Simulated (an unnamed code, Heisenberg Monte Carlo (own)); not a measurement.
# VS2: checking a spin model with pencil and paper

Task: from a short table of exchange couplings for VS2, derive the molecular field and what follows from it.

Main program and level: unnamed code; PBEsol with U = 3.2 eV on V d; plane-wave spin-polarised DFT, collinear, PAW, exchange couplings from one run's states; PAW set soft_1.

In doubt: couplings from runs with rigid moments are approximate, which bears on exchange couplings and what follows from them.

## 1. The structure

It takes space group R-3m (No. 166, trigonal). Conventional cell: a = 3.269 Å, b = 3.269 Å, c = 18.424 Å, α = 90.00°, β = 90.00°, γ = 120.00°. Nearest to V lie 6 S at 2.36 Å. Nearest to S lie 3 V at 2.36 Å. Farther neighbours and most contacts between anions are not listed.

## 2. The couplings

input.yaml reads:

```yaml
crystal:
  lattice:
    - [1.6342749416, 0.9435490774, 6.1413421183]
    - [-1.6342749416, 0.9435490774, 6.1413421183]
    - [0.0, -1.8870981549, 6.1413421183]
  atoms:
    - { symbol: V, position: [0.0, 0.0, 0.0], spin: 1.2 }
    - { symbol: S, position: [0.74390663, 0.74390663, 0.74390663] }
    - { symbol: S, position: [0.25609337, 0.25609337, 0.25609337] }
magnetization:
  spin_polarized: true
kpoints:
  mp_grid: { grid: [10, 10, 10] }
  band_path:
    path:
      - [0.0, 0.0, 0.0]
      - [0.5, 0.5, 0.5]
      - [0.8175967246, 0.1824032754, 0.5]
      - [0.5, -0.1824032754, 0.1824032754]
      - [0.5, 0.0, 0.0]
      - [0.0, 0.0, 0.0]
      - [0.3412016377, -0.3412016377, 0.0]
    npoints: 11
hamiltonian:
  xc: pbesol
  hubbard:
    sites: [{ species: V, l: d, u_eff: 3.2, starting_ns: occupation_matrices }]
    projectors: ortho-atomic
  pseudopotentials: { kind: paw, paw: { folder: soft_1 }, xc_functional: pbe }
scf:
  occupations: { method: fermi_dirac, width: 0.05 }
  lower_state_search: "off"
output:
  write_bands: true
  eigenstates:
    nscf_kmesh: { grid: [10, 10, 10] }
    top_band: c26
    exchange_couplings: { magnetic: [{ species: V }] }
checkpoint:
  read: ground.run
```

Command:

```
$ dft run input.yaml --threads 4 --pin off --max-ram 8192MiB --backend cpu --events-out ev --progress --plain --runs-dir out
```

Numbers of over 12 decimals in the logs are rounded to 6 here.

The program printed:

```text
[...]
k-point 0 ↑: bands = [... 9 lower, 6.2991, 6.9963, 7.0954, 7.0954, 8.1235, 8.1235, 10.8716, 10.8716, ... 1 higher]
  k-point 1 ↑: bands = [... 9 lower, 6.1593, 6.6605, 6.7986, 7.1491, 8.0575, 8.3567, 10.3885, 10.7407, ... 1 higher]
  k-point 2 ↑: bands = [... 9 lower, 5.0712, 6.3866, 6.3930, 7.0150, 8.0571, 8.5542, 9.9393, 10.5476, ... 1 higher]
  k-point 115 ↓: bands = [... 9 lower, 5.1423, 7.8231, 7.8231, 8.9386, 8.9386, 10.2781, 11.3307, 11.3307, ... 1 higher]
Occupation matrices written to <dir>
[key lines of the parts left out:]
SCF converged after 14 iterations
Magnetization: 1.0264 μB (13.0132 up, 11.9868 down)
Free energy (F): -4654.493112 eV
Fermi energy:    7.822701 eV
```

The job ended after 2 min (4 threads of Intel Xeon Platinum 8375C at 2.90GHz (Ice Lake), shared host; peak memory 1.4 GiB).

This run about the ferromagnetic state, at constrained moments, gave the couplings below. The convention is E = −Σ J_ij e_i·e_j over ordered pairs of unit vectors, so every pair counts twice and J > 0 favours parallel moments. The V atoms that carry the moments see the same couplings, so one of them stands for all; s is +1 for neighbours whose moment is parallel in this state and −1 for opposed ones.

| distance (Å) | neighbours z | s | J (meV) |
| --- | --- | --- | --- |
| 3.27 | 6 | +1 | 6.34 |
| 5.66 | 6 | +1 | 0.791 |
| 6.42 | 6 | +1 | 0.264 |
| 6.54 | 6 | +1 | 0.937 |

Shells beyond 6.54 Å are left out: from this cut on the running sum stays, over the next shells, within 2.5 % of the sum out to 11.7 Å, so closeness to the program's value is partly built in; the exercise shows the formula.

## 3. The molecular field

Replace the neighbours of one spin by their thermal mean, ⟨e_j⟩ = s_j m ẑ. Since each pair enters the energy twice, the spin feels E = −h e_z with h = 2 J₀ m and J₀ = Σ z s J. A classical unit vector in this field has m = L(h/k_BT), and the Langevin function starts as L(x) ≈ x/3. A solution with m ≠ 0 first appears where 2 J₀/(3 k_BT) = 1.

| distance (Å) | z × s × J | term (meV) | running J₀ (meV) | 2 J₀/3k_B (K) |
| --- | --- | --- | --- | --- |
| 3.27 | 6 × (+1) × (6.34) | 38.0 | 38.0 | 294 |
| 5.66 | 6 × (+1) × (0.791) | 4.75 | 42.8 | 331 |
| 6.42 | 6 × (+1) × (0.264) | 1.58 | 44.4 | 343 |
| 6.54 | 6 × (+1) × (0.937) | 5.62 | 50.0 | 387 |

With k_B = 0.08617 meV/K: T = 2 × 49.99 / (3 × 0.08617) = 387 K. The program, summing all shells, gives 401 K.

## 4. A magnon energy

A small precession e_i ∝ exp(iq·R_i) about the ferromagnet obeys ħω(q) = (2g/μ)[J(0) − J(q)], without damping, with g = 2, μ = 1.028 the moment in Bohr magnetons that a rotation carries, and J(q) = Σ J cos(q·R). At the point S0, q = (0.341, -0.341, 0.000) in fractions of the reciprocal vectors:

| distance (Å) | z | Σ cos(q·R) | (z − Σ cos) × J (meV) |
| --- | --- | --- | --- |
| 3.27 | 6 | -2.99 | 57.0 |
| 5.66 | 6 | 5.96 | 0.0347 |
| 6.42 | 6 | -0.17 | 1.63 |
| 6.54 | 6 | -2.97 | 8.40 |

The sum is 67.1 meV, so ħω = 4 × 67.08 / 1.028 = 261 meV. The program's branch has 266 meV there.

## 5. Energies of other orders

The energy of a collinear order is −Σ z s J a spin, with the signs s of that order. Summed by program over every pair out to 11.7 Å, against the free energies of self-consistent runs at a smearing of 0.05 eV (meV a magnetic atom, above «ferro +»; q in fractions of the reciprocal vectors of the smallest cell):

| typed order | from the couplings | self-consistent | largest moment (μB) |
| --- | --- | --- | --- |
| antiferro q=(1/2,1/2,1/2) +− | 3.31 | 3.14 | 1.18 |
| antiferro q=(0,1/2,1/2) +− | 60.1 | 46.2 | 1.08 |
| antiferro q=(0,0,1/2) +− | 60.1 | 46.7 | 1.08 |

## 6. What came out

| Quantity | Value |
| --- | --- |
| J₀ from the table | 50.0 meV |
| mean-field temperature by hand | 387 K |
| mean-field temperature of the program | 401 K |
| magnon at S0, by hand and by the program | 261 and 266 meV |

In words: The table gives J₀ = 50.0 meV and a mean-field temperature of 387 K, 3.5 % from the program's value. Summed by distance, the neighbours at 3.27 Å support the order most, with 38.0 meV. The couplings miss the energies of the other orders by up to 30 %; leaving out the last 1 Å of pairs moves the sums by up to 0.0232 meV. Fluctuations lower the estimate: 268 K by Tyablikov, 277 K by Monte Carlo (own code), smoothed heat-capacity peak and 261 K by its susceptibility peak, against 401 K in mean field.

**Limits.** In sibling runs with other settings (the kind of rotation, the Hubbard U and strain; 1 of 12 at rigid moments) the mean-field temperature, where this order stays the lowest by its couplings, runs from 271 to 554 K; it is not, or not firmly, in 1 (U = 0). This exercise is set only for crystals whose listed pairs give the program's mean-field value within 4 %, so that agreement is no test of the method. Temperatures are for classical spins of fixed length. The cell is a computed entry of a database, at its computed volume; whether it is the phase that this substance takes at low temperature was not checked, so the results belong to this structure alone. The program's own search for lower states was off in the run that this rests on.

[Logs and program files are shortened in this print: banners, set-up blocks, solver, clock and traceback lines can be left out without a mark of their own.]

[Logs are printed without paths, hosts, clocks, repeated set-up lines and the standing remarks that a program may print on its own settings, such as how far it seeks lower states.]

[Hosts, paths, dates, database ids (printed as entryN), source tags and the programs' standing remarks are cut or masked in the printed files.]

[Where a cell is said to come from a database of computed structures, the database is the Materials Project.]
